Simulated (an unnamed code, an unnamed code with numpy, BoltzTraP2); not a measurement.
# Band extrema and thermoelectric coefficients of Ga2O3, part 3 of 3

Wanted: the gap, valleys, effective masses and constant-relaxation-time transport of Ga2O3.

unnamed code; DFT LDA, scalar-relativistic, plane waves, PAW.

So far, gap (eV): step 7 (curvature at the band edges) 2.32. Also hole density-of-states mass at 300 K (m_e): step 8 (transport from the interpolated bands) 8.23.

## 9. The same bands in BoltzTraP2

BoltzTraP2 reads the same dense bands, as an independent check.

This step: DFT LDA, scalar-relativistic, plane waves, PAW; rigid bands, constant relaxation time (BoltzTraP2 26.3.1).

The run is started by

```bash
btp2 -vv -n 4 interpolate -m 10 -e -0.11 -E 0.11 boltztrap.boltztrap
btp2 -vv -n 4 integrate interpolation.bt2 200:900:200
```

Wall time 13 s (4 threads of Intel Xeon at 2.50GHz (Skylake/Cascade Lake), shared host); peak memory 0.99 GiB.

Resolved: 1.6 or more steps of the interpolation mesh to the thermal or Fermi wavevector, and some 400 points in the thermal shell; interpolated between the rows of .condtens and .halltens to the stated doping. Transport, by row, the first 40 of 48 rows:

```
T (K)  doping (cm^-3, + holes)  mu - E_VBM (eV)  S x (uV/K)  S y (uV/K)  S z (uV/K)  sigma/tau x (1/(Ω m s))  sigma/tau y (1/(Ω m s))  sigma/tau z (1/(Ω m s))  kappa_e/tau x (W/(m K s))  kappa_e/tau y (W/(m K s))  kappa_e/tau z (W/(m K s))  R_H xyz, B along z (cm³/C)  resolved by the mesh
  200                 -1.00e21            3.393           0          -1         5.9                  6.30e19                  6.24e19                  6.36e19                    3.13e14                    2.77e14                    2.95e14                    -0.00626                    no
  200                 -3.00e20            2.896         0.2       -26.2       -22.8                  2.18e19                  2.42e19                  2.47e19                    1.31e14                    9.64e13                    1.07e14                     -0.0207                    no
  200                 -1.00e20            2.622         9.7        35.4        25.2                  1.10e19                  8.28e18                  1.11e19                    3.30e13                    3.82e13                    4.16e13                     -0.0712                    no
  200                 -3.00e19            2.467       -27.2       -20.8         7.4                  2.87e18                  2.45e18                  2.94e18                    1.46e13                    1.52e13                    1.46e13                      -0.273                    no
  200                 -1.00e19            2.396       -94.1       -70.6       -93.2                  1.12e18                  1.35e18                  1.67e18                    5.01e12                    5.10e12                    4.80e12                      -0.527                    no
  200                 -1.00e18            2.322      -242.2      -353.4      -392.6                  1.18e17                  8.19e16                  7.15e16                    5.07e11                    1.35e11                    1.39e11                       -9.19                    no
  200                  1.00e18           0.0973       712.5       697.9       756.5                  8.98e15                  4.59e15                  1.14e16                    3.16e10                    1.76e10                    3.69e10                        6.11                   yes
  200                  1.00e19           0.0574       514.4       500.1       558.2                  8.98e16                  4.58e16                  1.14e17                    3.17e11                    1.76e11                    3.71e11                       0.611                   yes
  200                  3.00e19           0.0381       420.3       406.6       463.5                  2.69e17                  1.37e17                  3.45e17                    9.52e11                    5.27e11                    1.11e12                       0.204                   yes
  200                  1.00e20           0.0161       318.4       306.7       359.7                  8.96e17                  4.48e17                  1.18e18                    3.18e12                    1.74e12                    3.71e12                      0.0615                   yes
  200                  3.00e20          -0.0063       229.1       221.8         264                  2.67e18                  1.29e18                  3.76e18                    9.56e12                    5.09e12                    1.12e13                      0.0208                   yes
  200                  1.00e21          -0.0372       141.5       142.6       152.2                  8.53e18                  3.92e18                  1.41e19                    3.14e13                    1.56e13                    4.09e13                     0.00661                   yes
  400                 -1.00e21            3.394        -9.2        -0.7         0.4                  6.28e19                  6.04e19                  6.22e19                    5.98e14                    6.17e14                    6.07e14                    -0.00651                    no
  400                 -3.00e20            2.893       -24.2       -35.3       -24.2                  2.41e19                  2.29e19                  2.37e19                    2.45e14                    2.35e14                    2.37e14                     -0.0218                    no
  400                 -1.00e20            2.624       -41.8       -30.4         -23                  9.48e18                  8.56e18                  1.00e19                    8.64e13                    9.63e13                    9.41e13                      -0.068                    no
  400                 -3.00e19            2.463       -92.9       -97.2       -83.2                  3.00e18                  2.88e18                  3.15e18                    2.77e13                    2.96e13                    3.49e13                      -0.226                    no
  400                 -1.00e19            2.381      -158.8      -147.7      -148.6                  1.08e18                  1.15e18                  1.34e18                    8.59e12                    8.82e12                    8.61e12                      -0.603                    no
  400                 -1.00e18            2.279      -337.4      -353.3      -366.8                  1.14e17                  1.12e17                  1.21e17                    8.67e11                    6.46e11                    6.00e11                       -6.37                    no
  400                  1.00e18           0.2378       797.3       797.5       808.3                  7.48e15                  3.55e15                  1.16e16                    3.96e10                    2.06e10                    5.49e10                        7.34                   yes
  400                  1.00e19           0.1584         599       599.3       609.9                  7.48e16                  3.55e16                  1.16e17                    3.97e11                    2.07e11                    5.51e11                       0.734                   yes
  400                  3.00e19           0.1203       504.5       504.9       515.2                  2.24e17                  1.06e17                  3.47e17                    1.19e12                    6.20e11                    1.65e12                       0.245                   yes
  400                  1.00e20           0.0781       401.2       401.9       411.4                  7.44e17                  3.52e17                  1.16e18                    3.96e12                    2.06e12                    5.53e12                      0.0738                   yes
  400                  3.00e20           0.0383         308       309.3       316.4                  2.20e18                  1.04e18                  3.46e18                    1.18e13                    6.09e12                    1.67e13                      0.0249                   yes
  400                  1.00e21          -0.0097       208.6       211.5       212.5                  7.05e18                  3.30e18                  1.13e19                    3.83e13                    1.95e13                    5.70e13                     0.00779                   yes
  600                 -1.00e21            3.393       -18.4         -13       -12.8                  6.23e19                  6.13e19                  6.22e19                    9.02e14                    9.42e14                    9.28e14                     -0.0064                   yes
  600                 -3.00e20            2.888       -38.5         -43       -35.7                  2.43e19                  2.34e19                  2.38e19                    3.48e14                    3.51e14                    3.53e14                     -0.0213                    no
  600                 -1.00e20            2.619       -69.8       -67.8       -60.4                  9.32e18                  8.95e18                  9.84e18                    1.26e14                    1.33e14                    1.36e14                     -0.0644                    no
  600                 -3.00e19            2.451      -132.5        -133      -127.9                  3.00e18                  2.99e18                  3.27e18                    3.84e13                    3.84e13                    4.37e13                      -0.213                    no
  600                 -1.00e19            2.357      -207.2      -202.8      -199.4                  1.05e18                  1.07e18                  1.21e18                    1.24e13                    1.27e13                    1.35e13                      -0.626                    no
  600                 -1.00e18            2.219      -394.6      -396.3      -398.5                  1.08e17                  1.09e17                  1.21e17                    1.23e12                    1.15e12                    1.16e12                       -6.29                    no
  600                  1.00e18           0.3907       831.5       838.7       835.1                  6.46e15                  3.08e15                  1.03e16                    4.00e10                    2.36e10                    6.01e10                        8.38                   yes
  600                  1.00e19           0.2715       633.2       640.4       636.7                  6.46e16                  3.08e16                  1.03e17                    4.03e11                    2.38e11                    6.04e11                       0.838                   yes
  600                  3.00e19           0.2146       538.6       545.9         542                  1.94e17                  9.23e16                  3.08e17                    1.21e12                    7.14e11                    1.81e12                        0.28                   yes
  600                  1.00e20           0.1517       434.9       442.3       438.2                  6.44e17                  3.07e17                  1.03e18                    4.03e12                    2.38e12                    6.05e12                      0.0841                   yes
  600                  3.00e20           0.0932       340.5       348.3       343.3                  1.92e18                  9.12e17                  3.06e18                    1.20e13                    7.13e12                    1.82e13                      0.0283                   yes
  600                  1.00e21           0.0251       237.5       246.3       238.9                  6.19e18                  2.95e18                  9.96e18                    3.97e13                    2.36e13                    6.10e13                     0.00873                   yes
  800                 -1.00e21             3.39       -25.8       -24.2       -25.5                  6.21e19                  6.20e19                  6.24e19                    1.20e15                    1.23e15                    1.24e15                    -0.00631                   yes
  800                 -3.00e20            2.882       -51.5       -53.3       -48.5                  2.42e19                  2.36e19                  2.39e19                    4.49e14                    4.49e14                    4.55e14                      -0.021                    no
  800                 -1.00e20             2.61       -92.5         -92         -86                  9.19e18                  9.01e18                  9.67e18                    1.61e14                    1.63e14                    1.69e14                     -0.0632                    no
  800                 -3.00e19            2.433        -164      -162.5      -158.6                  2.96e18                  2.96e18                  3.23e18                    4.82e13                    4.80e13                    5.20e13                      -0.211                    no
```

Where its mesh resolves the carriers it lies within 6 µV/K of the own sums, in the mean over directions.

## 10. Transport again, with the gap or the interpolation changed

A gap that is too small overstates the minority carriers when hot, so the conduction bands are shifted up rigidly.

This step: DFT LDA, scalar-relativistic, plane waves, PAW (unnamed code with numpy post-processing).

Numbers from this step:

```
gap used : 4.61 eV
```

Mean of the diagonal. The Seebeck coefficient by n-type doping:

```
n-type doping (cm^-3)  300 K (μV/K)  600 K (μV/K)  900 K (μV/K)
               1.0e17             -          -593          -649
               1.0e18             -          -395          -451
               3.0e18             -          -303          -358
               1.0e19             -          -206          -258
               3.0e19             -          -130          -175
               1.0e20         -35.3         -69.6          -101
               3.0e20         -18.5           -38         -56.8
               1.0e21          -7.1         -20.5             -
```

Mean of the diagonal. Table of Seebeck coefficient by p-type doping:

```
p-type doping (cm^-3)  300 K (μV/K)  600 K (μV/K)  900 K (μV/K)
               1.0e17           969          1034          1061
               1.0e18           770           836           863
               3.0e18           676           741           768
               1.0e19           572           637           664
               3.0e19           478           542           570
               1.0e20           375           439           466
               3.0e20           282           344           371
               1.0e21           186           241           267
```

Settings: bands on 10×10×6 points, 947 star functions (5 a point), sums on 70×70×33; conduction bands shifted by 2.29 eV, to a gap of 4.61 eV (a typed value near the measured gaps).

For p-type 1e18 cm⁻³ at 900 K the Seebeck coefficient goes from 863 to 863 µV/K.

## 11. Outcome

| Quantity | Value |
| --- | --- |
| gap | 2.325 eV, indirect |
| valence-band maximum | k = (-0.55, -0.45, 0.5) |
| conduction-band minimum | Γ |
| electron masses (mₑ) | 0.229, 0.239, 0.25 |
| hole masses (mₑ) | 3.32, 3.69, 5.17 |
| hole valleys | 2 |
| Seebeck coefficient at 300 K, p-type 1e19 cm⁻³ (x, y, z) | 567, 564, 585 µV/K |

In words: Ga2O3 has an indirect gap of 2.32 eV at this level, from k = (-0.55, -0.45, 0.5) to Γ, with conductivity masses of 0.24 mₑ (from the curvature) for electrons and 3.9 mₑ for holes. The conduction valley is nearly isotropic. At 1e20 cm⁻³ and 300 K the power factor over τ is larger for holes, by a factor of 9.6; equal relaxation times are assumed, which favours heavy bands. BoltzTraP2 and the finer own interpolation differ by 0 µV/K in the median over 7 shared points, 6 at most. Between 1e17 and 1e18 cm⁻³ the Seebeck coefficient of holes falls by 198 µV/K, the (k/e) ln 10 = 198 µV/K a decade of a non-degenerate gas. At 300 K and 1e18 cm⁻³ the holes give a Lorenz number of 1.50e-8 V²/K², against 1.86e-8 for one parabolic band: bands that are flat along one direction or narrow against kT pull it down (1.49e-8 in two dimensions). Semilocal functionals usually give gaps that are too small, and light masses that are too light along with them. Spin–orbit coupling is left out, which can shift and split bands of the heavier elements. The cell is held at the given size, where this functional leaves a pressure of -3.8 GPa; gaps, masses and elastic constants belong to that cell. Heavy hole masses rest on level differences of a few meV, which the changing plane-wave count disturbs at this cutoff; they can be off by a quarter.

Calculation against experiment:

| quantity | measured | LDA |
| --- | --- | --- |
| band gap (least gap) (eV) | 4.52 | 2.32 (-2.20 eV) |
| effective mass (band mass at the minimum) (m_e) | 0.28 | 0.24 (-14.6 %) |

Measured values from arxiv:1511.02601 (2015) and arxiv:1908.09569 (2019).

How well it matches: The band gap is off by -2.20 eV: a clear miss. Local and semilocal functionals usually give gaps below the measured ones. An optical gap can lie under the band gap by the exciton's binding. Zero-point and thermal motion shift the measured gap. The effective mass is off by -14.6 %: fair agreement.

[Launcher and loader lines and one remark on files are left out of these logs.]

[Logs are printed without paths, hosts, clocks, repeated set-up lines and the standing remarks that a program may print on its own settings, such as how far it seeks lower states.]

[Hosts, paths, dates, database ids (printed as entryN), source tags and the programs' standing remarks are cut or masked in the printed files.]
